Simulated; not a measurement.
# The complex V_O-H in LuAsO4 (I4_1/amd) at charge +1, part 2 of 2

Aim: the structure, spin and electronic states of V_O-H in LuAsO4 (I4_1/amd) with charge +1. The model is a cell of 24 host atoms with 1 O taken out and 1 H put in.

Plane-wave PAW DFT, LDA; relaxation and single points of a defect supercell at fixed charge in a uniform background.

So far. Step 2 (Geometry, LDA): Neighbours of the added atoms: H24: As5 1.52, Lu2 2.42, O12 2.50 Å.

**3. Single point on the relaxed structure**

Level of this step: plane-wave PAW DFT, LDA; single point of a charged defect supercell on the structure relaxed with LDA; PAW set soft_1.

The relaxed structure is kept and the sampling changed to a 2×2×2 shifted mesh. This run also reports how far each state near the gap is spread.

The sampling is now a 2×2×2 shifted mesh.

The input, qp1.point/input.yaml:

```yaml
crystal:
  checkpoint: "../qp1.relax.run"
  host: checkpoint
total_charge: 1
basis:
  ecutwfc: 420
  xc_grid: 2
hamiltonian:
  xc: lda
  pseudopotentials: { kind: paw, paw: { folder: soft_1 }, xc_functional: pbe }
kpoints:
  mp_grid: { grid: [2, 2, 2], shift: [0.5, 0.5, 0.5] }
scf:
  occupations: { method: fermi_dirac, width: 0.01 }
  max_iter: 60
output:
  forces: true
  eigenvalues: true
  charged_corrections:
    epsilon: [3.56, 3.56, 4.07]
    static_epsilon: [9.12, 9.12, 10.4]
    defect_position: [0.183945, 0.5, 0.56996]
  eigenstates: { localisation: true }
  populations: true
  band_densities: [{ bands: [v1, v1] }, { bands: [c1, c1] }]
  write_density: true
  write_potential: true
  volumetric_format: npy
  elf: true
checkpoint:
  write: "../qp1.point.run"
  compress: false
  write_wavefunctions: false
  write_every: 100000
```

Started as:

```sh
$ dft run input.yaml --threads 4 --pin off --max-ram 15073MiB --backend cpu --events-out ev --progress --plain --runs-dir out
```

Numbers of over 12 decimals in the logs are rounded to 6 here.

Log:

```text
[...]
crystal.checkpoint: the structure is that of <dir>, a `relax` run, at its step 9: its result, under lda at a charge of 1 e; 24 atoms read, 0 with a starting moment; no density is read with it (checkpoint.read); crystal.structure_sha256 for this input is
Lu: projections on atomic orbitals take those of the free atom [Kr 4d10] 4f14 5s2 5p6 5d1 6s2, of charge +0.00 (hamiltonian.pseudopotentials.projection_atoms); the dataset's partial waves leave at most 4.6e-5 of an orbital's norm unspanned inside its sphere
[...]
Crystal: 24 atoms, lattice volume = 291.127 Å³
Basis set: ecut = 420 eV, 5713 PW (Γ), exchange–correlation on 96×96×90 points (8 copies of the dense FFT grid, shifted against one another)
Bands: 150, of which v1, the nominal top of the filled ones, is band 125 counted from 1 (124 counted from 0)
Symmetry: 1 space group operations
[...]
k-points: 4 of 8 (time reversal used)
[...]
SCF iter   1: F=—  HF=-85469.242564 eV  |F-HF|=—  |Δ(HF+E_count)|=         —  Δρ=1.28e-1  dr2=8.28e1  ethr=3.10e-3  ⟨swp⟩=5.0  Hψ=2420  notcnv=0  defer=28
[...]
SCF iter  14: F=-85440.474664 eV  HF=-85440.474664 eV  |F-HF|=1.74e-8  |Δ(HF+E_count)|=   2.61e-8  Δρ=4.70e-6  dr2=6.01e-8  ethr=4.00e-11  ⟨swp⟩=25.2  Hψ=8159  notcnv=0
SCF 1 converged in 14 iterations: F = -85440.474664 eV  dr2 = 6.01e-8
[...]
SCF converged after 14 iterations
Free energy (F): -85440.474664 eV
[...]
Internal energy: -85440.474664 eV  (E = F + TS)
E sigma→0 (E₀):  -85440.474664 eV
Fermi energy:    10.257114 eV
[...]
--- Forces (eV/Å), atoms counted from 1 ---
  atom   1  Lu     0.03066991    -0.02515225    -0.01428353
  atom   2  Lu     0.06424643    -0.04316015     0.00905547
  atom   3  Lu    -0.01160233    -0.01523788    -0.03632756
  [... 1 atom left out ...]
  atom   5  As     0.00885660     0.00105630     0.06667210
  [... 3 atoms left out ...]
  atom   9  O      0.01932578    -0.00016787     0.01818382
  atom  10  O     -0.02397830    -0.00656586    -0.04322377
  [... 1 atom left out ...]
  atom  12  O     -0.00525709     0.00096754    -0.06759357
  [... 2 atoms left out ...]
  atom  15  O     -0.01945485     0.02267694     0.02638312
  [... 2 atoms left out ...]
  atom  18  O     -0.03405610    -0.00540169     0.05894973
  [... 3 atoms left out ...]
  atom  22  O      0.00621367    -0.00180974    -0.01598412
  [... 1 atom left out ...]
  atom  24  H     -0.00499892    -0.00171755     0.00874069
  max |Σ_I F_I| component: 5.45e-5 eV/Å
[...]
F Makov-Payne    = n/a  (the rows are of the electrons' constant alone; dft place-levels tells what screens the charge)
[...]
--- Band table (eV) ---
[...]
[... further k-points left out ...]
--- Löwdin populations: 24 sites ---
  site symbol       q [e]
     0     Lu     23.9590
     1     Lu     23.9410
     2     Lu     23.9764
  [... 1 atom left out ...]
     4     As     13.2725
  [... 3 atoms left out ...]
     8      O      6.6475
     9      O      6.6403
  [... 1 atom left out ...]
    11      O      6.6000
  [... 2 atoms left out ...]
    14      O      6.6372
  [... 2 atoms left out ...]
    17      O      6.6150
  [... 3 atoms left out ...]
    21      O      6.6402
  [... 1 atom left out ...]
    23      H      1.0240
  spilling = 0.004429 (of n_electrons = 250.000000)
--- Band densities, each state counted as filled ---
  window                                       electrons  max residual (eV)  cut levels
  bands: [v1, v1]                               2.000000             1.8e-9           0
  bands: [c1, c1]                               2.000000             4.8e-4           0
```

It took 16 s on 4 threads of Arm Neoverse V2, shared host; peak memory 1.1 GiB; 60 s of CPU time.

In the SCF lines HF is the Harris–Foulkes energy and dr2 the Hartree energy of the density residual, in eV; the loop may stop once dr2 is under the threshold and the program's other checks hold. Hψ counts applications of the Hamiltonian.

Under LDA at a 2×2×2 shifted mesh the largest force component on this structure is 0.07 eV/Å.

States next to the filling edge at the first k-point, on the run's own zero (eigenstates.tsv). The participation number counts the atoms that a state is spread over, of 24; bands count from 0.

```tsv
spin	band	energy (eV)	occupation	participation	largest share on	share
both	119	7.810	2.00	11.8	Lu4	0.15
both	120	7.903	2.00	15.2	O14	0.12
both	121	7.952	2.00	14.0	O19	0.12
both	122	8.055	2.00	12.4	O13	0.13
both	123	8.135	2.00	10.2	O11	0.16
both	124	8.208	2.00	9.9	O11	0.16
both	125	12.303	0.00	8.8	H24	0.24
both	126	13.221	0.00	17.5	As8	0.12
both	127	13.562	0.00	17.7	As7	0.12
both	128	14.058	0.00	15.5	As5	0.11
both	129	14.257	0.00	17.1	As7	0.12
```

Under LDA at the first k-point of a 2×2×2 shifted mesh, the highest filled state is spread over 10 of 24 atoms, and the lowest empty one, 4.10 eV above it, is spread over 9 of 24 atoms.

Valence electrons by atom (Löwdin), nearest atoms first, with the excess over far atoms of the same element, which can also hold differences between inequivalent host sites (the log counts sites from 0):

```tsv
atom	distance from the centre (Å)	electrons	excess
H24	0.37	1.024	-
As5	1.67	13.272	0.189
Lu2	2.37	23.941	-0.021
O12	2.42	6.600	-0.038
O22	2.46	6.640	0.002
Lu3	2.50	23.976	0.015
O18	2.78	6.615	-0.023
O15	2.80	6.637	-0.001
```

Smooth density of the highest filled band in the ac plane at fractional y = 0.500, through the centre, with atoms of Lu and As and O and H within 0.45 Å of it.

Ten steps, logarithmic in the rise over the least value, from '0' (0.00 × 1e-2 Å⁻³) to '9' (3.36 × 1e-2 Å⁻³), each cell a mean:
```
0000000001000000000
0000000000000000000
0000000000100000000
1000000001100000001
1110000000000001101
0110000000000123200
0000000013420135420
0000000137861125651
0000000159961014641
0000000036730001220
0000011101100000000
5200145410012210035
9510368620025520159
8511477521136730048
4212465211016731013
0001344211013420000
0000112112111110000
```
Columns run along a (6.9 Å), rows up along c (6.2 Å). Atoms in or near the plane, at fractional coordinates: Lu at (0.52, 0.50), Lu at (0.99, 0.23), As at (0.00, 0.75), As at (0.48, 0.00), O at (0.83, 0.55), O at (0.68, 0.17), O at (0.31, 0.20), H at (0.19, 0.62).

Smooth density of the lowest empty band in the ac plane at fractional y = 0.500, through the centre, with atoms of Lu and As and O and H within 0.45 Å of it.

Ten even steps from '0' (-0.07 Å⁻³) to '9' (0.26 Å⁻³), each cell a mean:
```
2222222322222222222
2222222222222222222
3543222222222222223
0563222222222222232
0552222222222222232
5633444322222222323
3325876432322225942
2225776532323235742
2234565423345333222
2334444323334322222
2333332223222222222
2222222222222222222
2222223222222222222
2222224322224222222
2222223222224322233
2222222222222222222
2222222321222222222
```
Columns run along a (6.9 Å), rows up along c (6.2 Å). Atoms in or near the plane, at fractional coordinates: Lu at (0.52, 0.50), Lu at (0.99, 0.23), As at (0.00, 0.75), As at (0.48, 0.00), O at (0.83, 0.55), O at (0.68, 0.17), O at (0.31, 0.20), H at (0.19, 0.62).

ELF in the ac plane at fractional y = 0.500, through the centre, with atoms of Lu and As and O and H within 0.45 Å of it. It is the smooth field of the valence electrons, not physical close to the nuclei.

Ten even steps from '0' (0.23 × 1e-1) to '9' (9.95 × 1e-1), each cell a mean:
```
1100002310232100001
2210001232321000122
2332000122210000232
0255300011100001231
0378830000000034441
2689960002210267763
3699970157761386575
2379940378884375475
0024300488785167774
0000000268873036641
5300243125631001124
8731578620125630278
7842776741268772387
8833864751375574378
7513776753475685157
3101566631367774012
0000134410145541000
```
Columns run along a (6.9 Å), rows up along c (6.2 Å). Atoms in or near the plane, at fractional coordinates: Lu at (0.52, 0.50), Lu at (0.99, 0.23), As at (0.00, 0.75), As at (0.48, 0.00), O at (0.83, 0.55), O at (0.68, 0.17), O at (0.31, 0.20), H at (0.19, 0.62).

**4. Single point on the relaxed structure**

The energy is taken again at a 2×2×2 shifted mesh, on the same structure.

The input, qp1.s4/input.yaml:

```yaml
crystal:
  checkpoint: "../qp1.relax.run"
  host: checkpoint
total_charge: 1
basis:
  ecutwfc: 420
  xc_grid: 2
hamiltonian:
  xc: lda
  pseudopotentials: { kind: paw, paw: { folder: soft_1 }, xc_functional: pbe }
kpoints:
  mp_grid: { grid: [2, 2, 2], shift: [0.5, 0.5, 0.5] }
scf:
  occupations: { method: fermi_dirac, width: 0.01 }
  max_iter: 60
  eigensolver: { kind: davidson }
output:
  forces: true
  eigenvalues: true
  charged_corrections:
    epsilon: [3.56, 3.56, 4.07]
    static_epsilon: [9.12, 9.12, 10.4]
    defect_position: [0.183945, 0.5, 0.56996]
checkpoint:
  write: "../qp1.s4.run"
  compress: false
  write_wavefunctions: false
  write_every: 100000
```

Log:

```text
[...]
Crystal: 24 atoms, lattice volume = 291.127 Å³
Basis set: ecut = 420 eV, 5713 PW (Γ), exchange–correlation on 96×96×90 points (8 copies of the dense FFT grid, shifted against one another)
Bands: 150, of which v1, the nominal top of the filled ones, is band 125 counted from 1 (124 counted from 0)
Symmetry: 1 space group operations
[...]
k-points: 4 of 8 (time reversal used)
[...]
SCF iter   1: F=—  HF=-85469.021096 eV  |F-HF|=—  |Δ(HF+E_count)|=         —  Δρ=1.27e-1  dr2=8.26e1  ethr=1.00e-1  ⟨swp⟩=5.0  Hψ=1856  notcnv=0
[...]
SCF iter   3: F=—  HF=-85442.978803 eV  |F-HF|=—  |Δ(HF+E_count)|=    4.00e0  Δρ=3.37e-2  dr2=4.01e0  ethr=4.71e-3  ⟨swp⟩=6.8  Hψ=1658  notcnv=0  defer=3
[...]
Internal energy: -85440.474664 eV  (E = F + TS)
E sigma→0 (E₀):  -85440.474664 eV
Fermi energy:    10.257110 eV
[...]
--- Forces (eV/Å), atoms counted from 1 ---
  atom   1  Lu     0.03067153    -0.02514469    -0.01424886
  atom   2  Lu     0.06421729    -0.04316411     0.00904855
  atom   3  Lu    -0.01157206    -0.01524281    -0.03635128
  [... 1 atom left out ...]
  atom   5  As     0.00889187     0.00105666     0.06664951
  [... 3 atoms left out ...]
  atom   9  O      0.01932531    -0.00016799     0.01817315
  atom  10  O     -0.02397802    -0.00656264    -0.04323471
  [... 1 atom left out ...]
  atom  12  O     -0.00527054     0.00096600    -0.06761392
  [... 2 atoms left out ...]
  atom  15  O     -0.01945386     0.02267441     0.02637226
  [... 2 atoms left out ...]
  atom  18  O     -0.03405419    -0.00540653     0.05895861
  [... 3 atoms left out ...]
  atom  22  O      0.00621296    -0.00180959    -0.01598006
  [... 1 atom left out ...]
  atom  24  H     -0.00500781    -0.00172164     0.00874844
  max |Σ_I F_I| component: 8.50e-5 eV/Å
[...]
--- Band table (eV) ---
[...]
[... further k-points left out ...]
[key lines of the parts left out:]
SCF converged after 14 iterations
Free energy (F): -85440.474664 eV
```

Wall time 22 s (4 threads); peak memory 1.2 GiB; 86 s of CPU time.

Under LDA at a 2×2×2 shifted mesh the largest force component on this structure is 0.07 eV/Å. Filled and empty levels lie 4.08 eV apart.

**5. Single point on the relaxed structure**

The energy is taken again at a 2×2×2 shifted mesh, on the same structure.

qp1.s5/input.yaml, as its differences from qp1.s4/input.yaml of step 4:

```diff
@@ -15,3 +15,3 @@
   max_iter: 60
-  eigensolver: { kind: davidson }
+  mixing: { algorithm: broyden }
 output:
@@ -24,3 +24,3 @@
 checkpoint:
-  write: "../qp1.s4.run"
+  write: "../qp1.s5.run"
   compress: false
```

Log:

```text
[...]
Crystal: 24 atoms, lattice volume = 291.127 Å³
Basis set: ecut = 420 eV, 5713 PW (Γ), exchange–correlation on 96×96×90 points (8 copies of the dense FFT grid, shifted against one another)
Bands: 150, of which v1, the nominal top of the filled ones, is band 125 counted from 1 (124 counted from 0)
Symmetry: 1 space group operations
[...]
k-points: 4 of 8 (time reversal used)
[...]
SCF iter   1: F=—  HF=-85469.242564 eV  |F-HF|=—  |Δ(HF+E_count)|=         —  Δρ=1.28e-1  dr2=8.28e1  ethr=3.10e-3  ⟨swp⟩=5.0  Hψ=2420  notcnv=0  defer=28
[...]
SCF iter  15: F=-85440.474664 eV  HF=-85440.474664 eV  |F-HF|=8.96e-9  |Δ(HF+E_count)|=   1.00e-7  Δρ=3.07e-6  dr2=1.60e-8  ethr=1.09e-11  ⟨swp⟩=6.0  Hψ=3047  notcnv=0
SCF 1 converged in 15 iterations: F = -85440.474664 eV  dr2 = 1.60e-8
[...]
SCF converged after 15 iterations
Stability not checked: this state was not tested for a lower state beside it, because the mixer in use, unlike msr1, does not test its closes by its own steps (another_mixer; see scf.mixing.algorithm and scf.lower_state_search)
Free energy (F): -85440.474664 eV
[...]
Internal energy: -85440.474664 eV  (E = F + TS)
E sigma→0 (E₀):  -85440.474664 eV
Fermi energy:    10.257119 eV
[...]
--- Forces (eV/Å), atoms counted from 1 ---
  atom   1  Lu     0.03065452    -0.02513300    -0.01422652
  atom   2  Lu     0.06417853    -0.04317222     0.00906588
  atom   3  Lu    -0.01153924    -0.01524676    -0.03636511
  [... 1 atom left out ...]
  atom   5  As     0.00885415     0.00105255     0.06667439
  [... 3 atoms left out ...]
  atom   9  O      0.01932533    -0.00018348     0.01817858
  atom  10  O     -0.02397539    -0.00657265    -0.04323875
  [... 1 atom left out ...]
  atom  12  O     -0.00527511     0.00096497    -0.06760911
  [... 2 atoms left out ...]
  atom  15  O     -0.01944948     0.02268459     0.02636766
  [... 2 atoms left out ...]
  atom  18  O     -0.03405992    -0.00538212     0.05894345
  [... 3 atoms left out ...]
  atom  22  O      0.00621134    -0.00180942    -0.01598141
  [... 1 atom left out ...]
  atom  24  H     -0.00501781    -0.00173078     0.00876098
  max |Σ_I F_I| component: 1.64e-5 eV/Å
[...]
--- Band table (eV) ---
[...]
[... further k-points left out ...]
```

Elapsed: 15 s, on 4 threads; peak memory 1.1 GiB.

Under LDA at a 2×2×2 shifted mesh the largest force component on this structure is 0.07 eV/Å. Filled and empty levels lie 4.08 eV apart.

**6. A series in threads**

qp1.s0/input.yaml, as its differences from qp1.s5/input.yaml of step 5:

```diff
@@ -15,3 +15,2 @@
   max_iter: 60
-  mixing: { algorithm: broyden }
 output:
@@ -24,3 +23,3 @@
 checkpoint:
-  write: "../qp1.s5.run"
+  write: "../qp1.s0.run"
   compress: false
```

Single points on the same structure, on Arm Neoverse V2, shared host:

```tsv
setting	threads	energy less the last (eV)	largest force (eV/Å)	SCF cycles	time	peak memory (GiB)
1	1	0.0000	0.068	14	50 s	0.61
2	2	0.0000	0.068	14	26 s	0.76
4	4	0.0000	0.068	14	14 s	1.1
8	4	0.0000	0.068	14	14 s	1.1
```

From the caveats of place-levels on the LDA run of this state at a 2×2×2 shifted mesh, each cut to its opening words:

- charge +1: it parts from the run at its places by a charge that spreads by about 1.8 Å along one vector (1.2 Å or more is wide), by its potential at epsilon [3.56, 3.56, [...]
- charge +1: its alignment with the host at atomic sites is doubtful: the mean over the far sites moves by +0.1206 eV from their farther parts to their nearer, more than [...]
- charge +1: the far atoms show a dipole or second moment of the defect's charge, for which the correction takes or leaves out 0.096 eV: further moments aren't read, and [...]
- charge +1: its displacements don't fall off away from the defect: farther atoms stand 0.05 Å off the host's places

**7. What came out**

```yaml
charge: +1
total_moment: none, the run has no spin polarisation
energy_gained_in_the_first_finished_relaxation_of_this_state_as_set_up: 1.81 eV, from the start as set up
largest_displacement_from_the_places_given_at_the_start: 0.37 Å
atoms_nearest_to_the_centre: H 0.37, As 1.67, Lu 2.37, O 2.42, O 2.46, Lu 2.50 Å
highest_filled_state_at_the_first_k_point: spread over 10 of 24 atoms
lowest_empty_state_at_the_first_k_point: 4.10 eV above it, spread over 9 of 24 atoms
```

What this shows: At charge +1 the cell relaxes by 1.81 eV from its start (a figure that depends in part on that start) in its first finished relaxation; after the last one (LDA) atoms stand up to 0.37 Å from the places given at the start; at the first k-point the highest filled state is spread over 10 of 24 atoms and the lowest empty one lies 4.10 eV above it. place-levels (LDA) holds charge +1 at 0 μB, and puts (+2/+1) at 0.00 eV (with band filling) and (+1/0) at 3.04 eV above the valence top, with a gap of 3.96 eV. The energy fell by 1.811 eV from the randomly displaced start; against the sites as typed, H24 ends farthest off, by 0.37 Å, once the mean shift is taken out. Against a neutral run at the same places, place-levels reads the difference in charge as wide (1.75 Å where it is widest against the cell, wide from 1.19 Å); the carrier so read can be that of either run. Limits: the images are only 6.2 Å apart; LDA makes the gap too small and tends to spread out bound carriers; spin–orbit coupling, which can matter with heavy atoms, is left out.

[Logs are printed without paths, hosts, clocks, repeated set-up lines and the standing remarks that a program may print on its own settings, such as how far it seeks lower states.]

[Hosts, paths, dates, database ids (printed as entryN), source tags and the programs' standing remarks are cut or masked in the printed files.]

[A defect's name tells the site on which it was built; relaxed atoms can leave that site.]

[For some hosts the program warned that the k-mesh of the response run may be too coarse for force constants and the static dielectric constant; such warnings are not shown here.]
